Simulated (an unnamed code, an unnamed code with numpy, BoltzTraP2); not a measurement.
# K2Se: deformation potentials from strained cells

What does a small strain do to the gap and valleys of K2Se? The cell was relaxed beforehand at this level; its volume lies 8.4 % under that of the starting entry.

Method: DFT LDA, scalar-relativistic, plane waves, PAW, in the unnamed code.

### 1. Set-up

The structure is cubic, space group Fm-3m (No. 225). Conventional cell: a = 7.456 Å, b = 7.456 Å, c = 7.456 Å, α = 90.00°, β = 90.00°, γ = 90.00°. Nearest to K lie 4 Se at 3.23 Å. Nearest to Se lie 8 K at 3.23 Å. Farther neighbours and most contacts between anions are not listed.

### 2. Tight relaxation

The runs that follow take small differences, which need a base closer to rest than an ordinary relaxation gives.

input.yaml

```yaml
crystal:
  lattice:
    - [0.0, 3.727841271, 3.727841271]
    - [3.727841271, 0.0, 3.727841271]
    - [3.727841271, 3.727841271, 0.0]
  atoms:
    - { symbol: K, position: [0.25, 0.25, 0.25] }
    - { symbol: K, position: [0.75, 0.75, 0.75] }
    - { symbol: Se, position: [0.0, 0.0, 0.0] }
kpoints:
  mp_grid: { grid: [6, 6, 6] }
hamiltonian:
  xc: lda
scf:
  occupations: { method: fixed }
output:
  forces: true
  stress: true
  eigenvalues: true
relax:
  adjacent_minimum: "off"
  f_tol: 0.001
  max_steps: 60
  cell: { stress_tol: 0.01 }
```

The run is started by

```sh
$ dft run input.yaml --threads 2 --pin off --max-ram 5120MiB --backend cpu --events-out ev --progress --plain --runs-dir out
```

Numbers of over 12 decimals in the logs are rounded to 6 here.

The log of the run:

```text
Engine: dft, x86_64-unknown-linux-gnu
Pseudopotentials: kind: paw
Pseudopotential: K, paw, valence charge 9, recommended cutoff 420 eV (normal), K.paw
Pseudopotential: Se, paw, valence charge 16, recommended cutoff 420 eV (normal), Se.paw
Functional definition: SPW92
  exchange = slater_x
  correlation = pw_c
Crystal: 3 atoms, lattice volume = 103.610 Å³
Basis set: ecut = 420 eV, 2085 PW (Γ)
[...]
F+E_penalty+E_count = -8379.17984358 eV   max|allowed force component| = 7.170e-17 eV/Å   (the final SCF, on the basis selected at the relaxed cell)
  cell:  # Å, volume = 103.5673 Å³
    - [0, 3.727327, 3.727327]
    - [3.727327, 0, 3.727327]
    - [3.727327, 3.727327, 0]
  atoms:
    - { symbol: K, position: [0.250000, 0.250000, 0.250000] }
    - { symbol: K, position: [0.75, 0.75, 0.75] }
    - { symbol: Se, position: [0, 0, 0] }
[key lines of the parts left out:]
SCF converged after 6 iterations
Free energy (F): -8379.179844 eV
Fermi energy:    3.121895 eV
P = ⅓ Tr σ = -0.0059 GPa (-0.059 kbar)
```

Wall time 2.1 s (2 threads of Intel Xeon 6975P-C (Granite Rapids), shared host); peak memory 0.41 GiB.

Little changed from the start: no atom moved by 0.005 Å and no cell edge by 0.1 %.

Numbers from this step:

```
free energy                         : -8379.1798 eV
pressure                            : -0.005883 GPa
energy per atom                     : -2793.0599 eV
volume per atom                     : 34.52 Å³
VBM k                               : 0, -0.5, -0.5
CBM k                               : 0, 0, 0
gap on the ground-state mesh        : 2.073 eV
direct gap on the ground-state mesh : 2.299 eV
```

### 3. Effective masses

Central differences along 13 directions give the curvature at each extremum. Two step lengths are used, which the caption names.

input.yaml

```yaml
crystal:
  lattice:
    - [0.0, 3.7273269165, 3.7273269165]
    - [3.7273269165, 0.0, 3.7273269165]
    - [3.7273269165, 3.7273269165, 0.0]
  atoms:
    - { symbol: K, position: [0.25, 0.25, 0.25] }
    - { symbol: K, position: [0.75, 0.75, 0.75] }
    - { symbol: Se, position: [0.0, 0.0, 0.0] }
kpoints:
  mp_grid: { grid: [6, 6, 6] }
hamiltonian:
  xc: lda
scf:
  occupations: { method: gaussian, width: 0.01 }
  n_extra_bands: 9
output:
  eigenvalues: true
  eigenstates:
    kpoints:
      - [0.0, 0.0, 0.0]
      - [0.0, 0.00474578, 0.00474578]
      - [0.00474578, 0.0, 0.00474578]
      - [0.00474578, 0.00474578, 0.0]
      - [0.003355773, 0.003355773, 0.006711546]
      - [-0.003355773, 0.003355773, 0.0]
      - [0.003355773, 0.006711546, 0.003355773]
      - [-0.003355773, 0.0, 0.003355773]
      [... 98 more points cut here ...]
checkpoint:
  read: start.run
  write: ck
  compress: false
  write_wavefunctions: false
  write_every: 100000
```

The log of the run:

```text
[...]
Crystal: 3 atoms, lattice volume = 103.567 Å³
Basis set: ecut = 420 eV, 2085 PW (Γ)
Bands: 26, of which v1, the nominal top of the filled ones, is band 17 counted from 1 (16 counted from 0)
Symmetry: 48 space group operations
[...]
k-points: 16 of 216
[...]
--- Band table (eV; the first three rows and the last of 16) ---
  k-point 0: bands = [... 13 lower, -7.0511, 2.8955, 2.8955, 2.8955, 5.1947, 8.2767, 8.2767, 10.5595, ... 5 higher]
  k-point 1: bands = [... 13 lower, -6.9810, 2.6657, 2.9332, 2.9332, 5.8166, 8.3118, 8.3118, 9.8867, ... 5 higher]
  k-point 2: bands = [... 13 lower, -6.8534, 2.4232, 3.0093, 3.0093, 6.8962, 8.4621, 8.4621, 8.7839, ... 5 higher]
  k-point 15: bands = [... 13 lower, -6.7397, 2.4262, 2.8771, 3.1058, 6.4739, 8.3140, 9.0637, 9.6773, ... 5 higher]
[key lines of the parts left out:]
SCF converged after 2 iterations
Free energy (F): -8379.179844 eV
Fermi energy:    4.158332 eV
```

Elapsed: 2.6 s, on 2 threads; peak memory 0.44 GiB; 5 s of CPU time.

Numbers from this step:

```yaml
gap: 2.073 eV
least_direct_gap_at_the_extrema: 2.299 eV
```

Principal masses from central differences at 0.008 and 0.03 1/Å; none where several bands meet, where no mass tensor could be fitted or where the gap at the point is too small for a parabola. Band extrema:

```tsv
band	point	k1	k2	k3	valleys in the zone	degeneracy	E - E_VBM (eV)	direct gap there (eV)	m1 (m_e)	m2 (m_e)	m3 (m_e)	DOS mass of one valley (m_e)	conductivity mass (m_e)	non-parabolicity (1/eV)
conduction	Γ	0	0	0	1	1	2.073	2.299	0.302	0.302	0.302	0.302	0.302	-
valence	X	0	-0.5	-0.5	3	2	0	3.179	-	-	-	-	-	-
```

The refined gap is 2.073 eV, within a few meV of the value on the ground-state mesh.

### 4. Strained cell: uniform, +0.5 %

Uniform scaling of the cell gives the volume potentials and the stiffness against it.

The cell differs from the one that the last finished run ended in (a 5.271 → 5.298 Å, b 5.271 → 5.298 Å, c 5.271 → 5.298 Å).

input.yaml

```yaml
crystal:
  lattice:
    - [0.0, 3.7459635511, 3.7459635511]
    - [3.7459635511, 0.0, 3.7459635511]
    - [3.7459635511, 3.7459635511, 0.0]
  atoms:
    - { symbol: K, position: [0.25, 0.25, 0.25] }
    - { symbol: K, position: [0.75, 0.75, 0.75] }
    - { symbol: Se, position: [0.0, 0.0, 0.0] }
kpoints:
  mp_grid: { grid: [6, 6, 6] }
hamiltonian:
  xc: lda
scf:
  occupations: { method: gaussian, width: 0.01 }
  n_extra_bands: 7
output:
  forces: true
  stress: true
  eigenvalues: true
  eigenstates:
    kpoints: [[0.0, 0.0, 0.0], [0.0, 0.5, 0.5], [0.5, 0.0, 0.5], [0.5, 0.5, 0.0]]
  write_potential: true
  volumetric_format: npy
```

The log of the run:

```text
[...]
Crystal: 3 atoms, lattice volume = 105.129 Å³
Basis set: ecut = 420 eV, 2085 PW (Γ)
Bands: 24, of which v1, the nominal top of the filled ones, is band 17 counted from 1 (16 counted from 0)
[... 1 set-up line as in the run before ...]
[...]
k-points: 16 of 216
[...]
k-point 0: bands = [... 13 lower, -7.1464, 2.8021, 2.8021, 2.8021, 5.0546, 8.1701, 8.1701, 10.4017, ... 3 higher]
  k-point 1: bands = [... 13 lower, -7.0811, 2.5717, 2.8377, 2.8377, 5.6699, 8.2013, 8.2013, 9.7392, ... 3 higher]
  k-point 2: bands = [... 13 lower, -6.9614, 2.3267, 2.9096, 2.9096, 6.7418, 8.3429, 8.3429, 8.6318, ... 3 higher]
  k-point 15: bands = [... 13 lower, -6.8533, 2.3307, 2.7725, 2.9961, 6.3683, 8.1774, 8.9201, 9.5317, ... 3 higher]
[key lines of the parts left out:]
SCF converged after 6 iterations
Free energy (F): -8379.178318 eV
Fermi energy:    4.033545 eV
P = ⅓ Tr σ = -0.3023 GPa (-3.023 kbar)
```

It took 1.1 s on 2 threads; peak memory 0.4 GiB; 1.8 s of CPU time.

From the run's Fermi level; bands 1 to 17 are filled. Levels at the listed points:

```tsv
k1	k2	k3	band 15 (eV)	band 16 (eV)	band 17 (eV)	band 18 (eV)	band 19 (eV)	band 20 (eV)
0	0	0	-1.232	-1.232	-1.232	1.021	4.136	4.136
0	0.5	0.5	-1.911	-1.021	-1.021	2.161	3.841	5.247
0.5	0	0.5	-1.911	-1.021	-1.021	2.161	3.841	5.247
0.5	0.5	0	-1.911	-1.021	-1.021	2.161	3.841	5.247
```

The pressure is -0.30 GPa.

The run ends at a pressure of -0.30 GPa.

### 5. Strained cell: uniform, -0.5 %

The same strain reversed: the difference of the two runs gives the linear term.

The cell differs from the one that the last finished run ended in (a 5.298 → 5.245 Å, b 5.298 → 5.245 Å, c 5.298 → 5.245 Å).

input.yaml, as its differences from that of step 4:

```diff
@@ -2,5 +2,5 @@
   lattice:
-    - [0.0, 3.7459635511, 3.7459635511]
-    - [3.7459635511, 0.0, 3.7459635511]
-    - [3.7459635511, 3.7459635511, 0.0]
+    - [0.0, 3.7086902819, 3.7086902819]
+    - [3.7086902819, 0.0, 3.7086902819]
+    - [3.7086902819, 3.7086902819, 0.0]
   atoms:
```

The log of the run:

```text
[...]
Crystal: 3 atoms, lattice volume = 102.021 Å³
Basis set: ecut = 420 eV, 1989 PW (Γ)
Bands: 24, of which v1, the nominal top of the filled ones, is band 17 counted from 1 (16 counted from 0)
[... 1 set-up line as in the run before ...]
[...]
k-points: 16 of 216
[...]
k-point 0: bands = [... 13 lower, -6.9534, 2.9911, 2.9911, 2.9911, 5.3379, 8.3852, 8.3852, 10.7206, ... 3 higher]
  k-point 1: bands = [... 13 lower, -6.8782, 2.7621, 3.0310, 3.0310, 5.9665, 8.4241, 8.4241, 10.0369, ... 3 higher]
  k-point 2: bands = [... 13 lower, -6.7421, 2.5223, 3.1116, 3.1116, 7.0536, 8.5834, 8.5834, 8.9391, ... 3 higher]
  k-point 15: bands = [... 13 lower, -6.6227, 2.5242, 2.9847, 3.2185, 6.5814, 8.4528, 9.2086, 9.8245, ... 3 higher]
[key lines of the parts left out:]
SCF converged after 6 iterations
Free energy (F): -8379.178381 eV
Fermi energy:    4.286234 eV
P = ⅓ Tr σ = 0.3130 GPa (3.130 kbar)
```

It took 0.89 s on 2 threads; peak memory 0.4 GiB.

From the run's Fermi level; bands 1 to 17 are filled. Levels at the listed points:

```tsv
k1	k2	k3	band 15 (eV)	band 16 (eV)	band 17 (eV)	band 18 (eV)	band 19 (eV)	band 20 (eV)
0	0	0	-1.295	-1.295	-1.295	1.052	4.099	4.099
0	0.5	0.5	-1.979	-1.052	-1.052	2.123	3.856	5.236
0.5	0	0.5	-1.979	-1.052	-1.052	2.123	3.856	5.236
0.5	0.5	0	-1.979	-1.052	-1.052	2.123	3.856	5.236
```

The pressure is 0.31 GPa.

The run ends at a pressure of 0.31 GPa.

### 6. Strained cell: along z, +0.5 %

A stretch along z lowers the symmetry: it can split degenerate edges and shift valleys on the z axis against those on x and y.

The cell differs from the one that the last finished run ended in (a 5.245 → 5.284 Å, b 5.245 → 5.284 Å, c 5.245 → 5.271 Å).

input.yaml, as its differences from that of step 5:

```diff
@@ -2,5 +2,5 @@
   lattice:
-    - [0.0, 3.7086902819, 3.7086902819]
-    - [3.7086902819, 0.0, 3.7086902819]
-    - [3.7086902819, 3.7086902819, 0.0]
+    - [0.0, 3.7273269165, 3.7459635511]
+    - [3.7273269165, 0.0, 3.7459635511]
+    - [3.7273269165, 3.7273269165, 0.0]
   atoms:
```

The log of the run:

```text
[...]
Crystal: 3 atoms, lattice volume = 104.085 Å³
Basis set: ecut = 420 eV, 2085 PW (Γ)
Bands: 24, of which v1, the nominal top of the filled ones, is band 17 counted from 1 (16 counted from 0)
Symmetry: 16 space group operations
[...]
k-points: 30 of 216
[...]
k-point 0: bands = [... 13 lower, -7.0829, 2.8606, 2.8662, 2.8662, 5.1477, 8.2309, 8.2510, 10.4659, ... 3 higher]
  k-point 1: bands = [... 13 lower, -7.0144, 2.6343, 2.8989, 2.9038, 5.7674, 8.2644, 8.2851, 9.8368, ... 3 higher]
  k-point 2: bands = [... 13 lower, -6.8895, 2.3909, 2.9724, 2.9796, 6.8445, 8.4107, 8.4334, 8.7333, ... 3 higher]
  k-point 29: bands = [... 13 lower, -6.7784, 2.1778, 3.0903, 3.0903, 6.2592, 7.9737, 9.3520, 9.8075, ... 3 higher]
[key lines of the parts left out:]
SCF converged after 6 iterations
Free energy (F): -8379.179547 eV
Fermi energy:    4.119013 eV
P = ⅓ Tr σ = -0.1070 GPa (-1.070 kbar)
```

Elapsed: 1.6 s, on 2 threads; peak memory 0.42 GiB.

From the run's Fermi level; bands 1 to 17 are filled. Levels at the listed points:

```tsv
k1	k2	k3	band 15 (eV)	band 16 (eV)	band 17 (eV)	band 18 (eV)	band 19 (eV)	band 20 (eV)
0	0	0	-1.258	-1.253	-1.253	1.029	4.112	4.132
0	0.5	0.5	-1.933	-1.038	-1.035	2.15	3.838	5.245
0.5	0	0.5	-1.933	-1.038	-1.035	2.15	3.838	5.245
0.5	0.5	0	-1.941	-1.029	-1.029	2.14	3.855	5.233
```

At this level the gap is 2.06 eV on the k-mesh of the self-consistent run, which can miss the band edges.

### 7. Strained cell: along z, -0.5 %

The same strain reversed: the difference of the two runs gives the linear term.

The cell differs from the one that the last finished run ended in (a 5.284 → 5.258 Å, b 5.284 → 5.258 Å, γ 59.8 → 60.2°).

input.yaml, as its differences from that of step 6:

```diff
@@ -2,4 +2,4 @@
   lattice:
-    - [0.0, 3.7273269165, 3.7459635511]
-    - [3.7273269165, 0.0, 3.7459635511]
+    - [0.0, 3.7273269165, 3.7086902819]
+    - [3.7273269165, 0.0, 3.7086902819]
     - [3.7273269165, 3.7273269165, 0.0]
```

The log of the run:

```text
[...]
Crystal: 3 atoms, lattice volume = 103.049 Å³
Basis set: ecut = 420 eV, 2005 PW (Γ)
Bands: 24, of which v1, the nominal top of the filled ones, is band 17 counted from 1 (16 counted from 0)
[... 1 set-up line as in the run before ...]
[...]
k-points: 30 of 216
[...]
k-point 0: bands = [... 13 lower, -7.0187, 2.9254, 2.9254, 2.9310, 5.2422, 8.3025, 8.3228, 10.5922, ... 3 higher]
  k-point 1: bands = [... 13 lower, -6.9469, 2.6977, 2.9633, 2.9681, 5.8663, 8.3385, 8.3594, 9.9360, ... 3 higher]
  k-point 2: bands = [... 13 lower, -6.8165, 2.4561, 3.0397, 3.0469, 6.9485, 8.4910, 8.5134, 8.8357, ... 3 higher]
  k-point 29: bands = [... 13 lower, -6.7052, 2.2498, 3.1542, 3.1542, 6.3440, 8.0417, 9.4499, 9.9905, ... 3 higher]
[key lines of the parts left out:]
SCF converged after 6 iterations
Free energy (F): -8379.179586 eV
Fermi energy:    4.202688 eV
P = ⅓ Tr σ = 0.0978 GPa (0.978 kbar)
```

Wall time 1.8 s (2 threads); peak memory 0.42 GiB; 3.2 s of CPU time.

From the run's Fermi level; bands 1 to 17 are filled. Levels at the listed points:

```tsv
k1	k2	k3	band 15 (eV)	band 16 (eV)	band 17 (eV)	band 18 (eV)	band 19 (eV)	band 20 (eV)
0	0	0	-1.277	-1.277	-1.272	1.04	4.1	4.12
0	0.5	0.5	-1.961	-1.042	-1.04	2.131	3.855	5.234
0.5	0	0.5	-1.961	-1.042	-1.04	2.131	3.855	5.234
0.5	0.5	0	-1.953	-1.048	-1.048	2.141	3.839	5.247
```

The run ends at a pressure of 0.10 GPa.

### 8. Strained cell: shear along [111], +0.5 %

A shear along [111] gives the trigonal potential and C44. The ions follow it, since the sublattices can shift against each other.

The cell differs from the one that the last finished run ended in (a 5.258 → 5.298 Å, b 5.258 → 5.298 Å, c 5.271 → 5.298 Å, α 59.9 → 59.3°, β 59.9 → 59.3°, γ 60.2 → 59.3°).

input.yaml, the sections that differ from step 7:

```yaml
crystal:
  lattice:
    - [0.0372732692, 3.7459635511, 3.7459635511]
    - [3.7459635511, 0.0372732692, 3.7459635511]
    - [3.7459635511, 3.7459635511, 0.0372732692]
  atoms:
    - { symbol: K, position: [0.25, 0.25, 0.25] }
    - { symbol: K, position: [0.75, 0.75, 0.75] }
    - { symbol: Se, position: [0.0, 0.0, 0.0] }
relax:
  adjacent_minimum: "off"
  f_tol: 0.002
  max_steps: 30
# kpoints, hamiltonian, scf, output: as in step 7
```

The log of the run:

```text
[...]
k-point 31: bands = [... 13 lower, -6.7952, 2.3402, 3.0610, 3.0610, 7.7360, 7.7806, 8.6187, 8.6187, ... 3 higher]
--- Relaxed structure (3 steps of the walk, 3 accepted, 0 SCFs on fresh bases) ---
  F+E_penalty+E_count = -8379.17899077 eV   max|allowed force component| = 7.718e-5 eV/Å
  atoms:
    - { symbol: K, position: [0.248983, 0.248983, 0.248983] }
    - { symbol: K, position: [0.751017, 0.751017, 0.751017] }
    - { symbol: Se, position: [0, 0, -1.3575041808886865e-19] }
[key lines of the parts left out:]
SCF converged after 5 iterations
Free energy (F): -8379.178991 eV
Fermi energy:    4.164039 eV
P = ⅓ Tr σ = -0.0048 GPa (-0.048 kbar)
```

Wall time 3.6 s (2 threads); peak memory 0.45 GiB; 6.7 s of CPU time.

From the run's Fermi level; bands 1 to 17 are filled. Levels at the listed points:

```tsv
k1	k2	k3	band 15 (eV)	band 16 (eV)	band 17 (eV)	band 18 (eV)	band 19 (eV)	band 20 (eV)
0	0	0	-1.288	-1.257	-1.257	1.031	4.114	4.114
0	0.5	0.5	-1.95	-1.052	-1.031	2.138	3.844	5.237
0.5	0	0.5	-1.95	-1.052	-1.031	2.138	3.844	5.237
0.5	0.5	0	-1.95	-1.052	-1.031	2.138	3.844	5.237
```

### 9. Strained cell: shear along [111], -0.5 %

The opposite sign, so that central differences cancel the even orders.

The cell differs from the one that the last finished run ended in (a 5.298 → 5.245 Å, b 5.298 → 5.245 Å, c 5.298 → 5.245 Å, α 59.3 → 60.7°, β 59.3 → 60.7°, γ 59.3 → 60.7°).

input.yaml, as its differences from that of step 8:

```diff
@@ -2,5 +2,5 @@
   lattice:
-    - [0.0372732692, 3.7459635511, 3.7459635511]
-    - [3.7459635511, 0.0372732692, 3.7459635511]
-    - [3.7459635511, 3.7459635511, 0.0372732692]
+    - [-0.0372732692, 3.7086902819, 3.7086902819]
+    - [3.7086902819, -0.0372732692, 3.7086902819]
+    - [3.7086902819, 3.7086902819, -0.0372732692]
   atoms:
```

The log of the run:

```text
[...]
Crystal: 3 atoms, lattice volume = 103.559 Å³
Basis set: ecut = 420 eV, 2061 PW (Γ)
Bands: 24, of which v1, the nominal top of the filled ones, is band 17 counted from 1 (16 counted from 0)
Symmetry: 12 space group operations
[...]
k-points: 32 of 216
[...]
k-point 31: bands = [... 13 lower, -6.7929, 2.3813, 3.0362, 3.0362, 7.7466, 7.7550, 8.5713, 8.5713, ... 3 higher]
--- Relaxed structure (3 steps of the walk, 3 accepted, 0 SCFs on fresh bases) ---
  F+E_penalty+E_count = -8379.17899690 eV   max|allowed force component| = 1.245e-4 eV/Å
  atoms:
    - { symbol: K, position: [0.251110, 0.251110, 0.251110] }
    - { symbol: K, position: [0.748890, 0.748890, 0.748890] }
    - { symbol: Se, position: [0, -1.167473669717136e-19, 0] }
[key lines of the parts left out:]
SCF converged after 5 iterations
Free energy (F): -8379.178997 eV
Fermi energy:    4.164142 eV
P = ⅓ Tr σ = -0.0051 GPa (-0.051 kbar)
```

Elapsed: 3.6 s, on 2 threads; peak memory 0.41 GiB.

From the run's Fermi level; bands 1 to 17 are filled. Levels at the listed points:

```tsv
k1	k2	k3	band 15 (eV)	band 16 (eV)	band 17 (eV)	band 18 (eV)	band 19 (eV)	band 20 (eV)
0	0	0	-1.278	-1.278	-1.247	1.031	4.114	4.114
0	0.5	0.5	-1.95	-1.052	-1.031	2.138	3.844	5.237
0.5	0	0.5	-1.95	-1.052	-1.031	2.138	3.844	5.237
0.5	0.5	0	-1.95	-1.052	-1.031	2.138	3.844	5.237
```

### 10. Deformation potentials

Levels of different cells share no zero. Differences between bands need none; single edges are taken against the potential at the nuclei and a deep semicore band.

This step: DFT LDA, scalar-relativistic, plane waves, PAW (unnamed code with numpy post-processing).

Numbers from this step:

- bulk modulus: 20.5 GPa
- conduction volume potential: -1.646 eV, from the deepest semicore band
- valence volume potential: 0.395 eV, from the deepest semicore band
- C11: 34.1 GPa
- C12: 13.7 GPa
- C44: 8.8 GPa
- volume deformation potential of the gap: -2.041 eV, dE_gap/dlnV
- pressure coefficient of the gap: 99.5 meV/GPa

Central differences at +-0.005; hydro per unit volume strain; trig: xy = yz = xz; mean over a degenerate set; potential at the nuclei: smooth potential under a Gaussian of 0.2 Å, mean over atoms; neither reference gives absolute potentials. Deformation, by row:

```tsv
strain	band	point	kx (Å⁻¹)	ky (Å⁻¹)	kz (Å⁻¹)	dE/d(strain), from the electrostatic potential at the nuclei (eV)	the same from the deepest semicore band (eV)	lowest branch less the mean (eV)	highest branch less the mean (eV)
hydro	conduction	Γ	0	0	0	-0.658	-1.646	-	-
hydro	valence	X	-0.843	0	0	1.383	0.395	0	0
zz	conduction	Γ	0	0	0	-0.653	-1.704	-	-
zz	valence	X	-0.843	0	0	0.893	-0.158	-0.296	0.296
zz	valence	X	0	0	-0.843	2.397	1.345	0	0
trig	conduction	Γ	0	0	0	-0.001	0.023	-	-
trig	valence	X	-0.843	0	0	0	0.024	-2.1	2.1
```

One per cent more volume, by uniform scaling, moves the gap of 2.07 eV by -20 meV.

### 11. Summary of results

| Property | Result |
| --- | --- |
| bulk modulus | 20.5 GPa |
| conduction volume potential | -1.646 eV, from the deepest semicore band |
| valence volume potential | 0.395 eV, from the deepest semicore band |
| C11 | 34.1 GPa |
| C12 | 13.7 GPa |
| C44 | 8.8 GPa |
| volume deformation potential of the gap | -2.041 eV, dE_gap/dlnV |
| pressure coefficient of the gap | 99.5 meV/GPa |

What this shows: The gap changes by -2.04 eV per unit of uniform volume strain, and by 100 meV per GPa of hydrostatic pressure. Uniform shrinking of the cell opens the gap. Differences between bands need no reference. Shifts of a single edge depend on the reference, and neither one used here is absolute. Spin–orbit coupling is left out, which can shift and split bands of the heavier elements.

[Launcher and loader lines and one remark on files are left out of these logs.]

[Logs are printed without paths, hosts, clocks, repeated set-up lines and the standing remarks that a program may print on its own settings, such as how far it seeks lower states.]

[Hosts, paths, dates, database ids (printed as entryN), source tags and the programs' standing remarks are cut or masked in the printed files.]
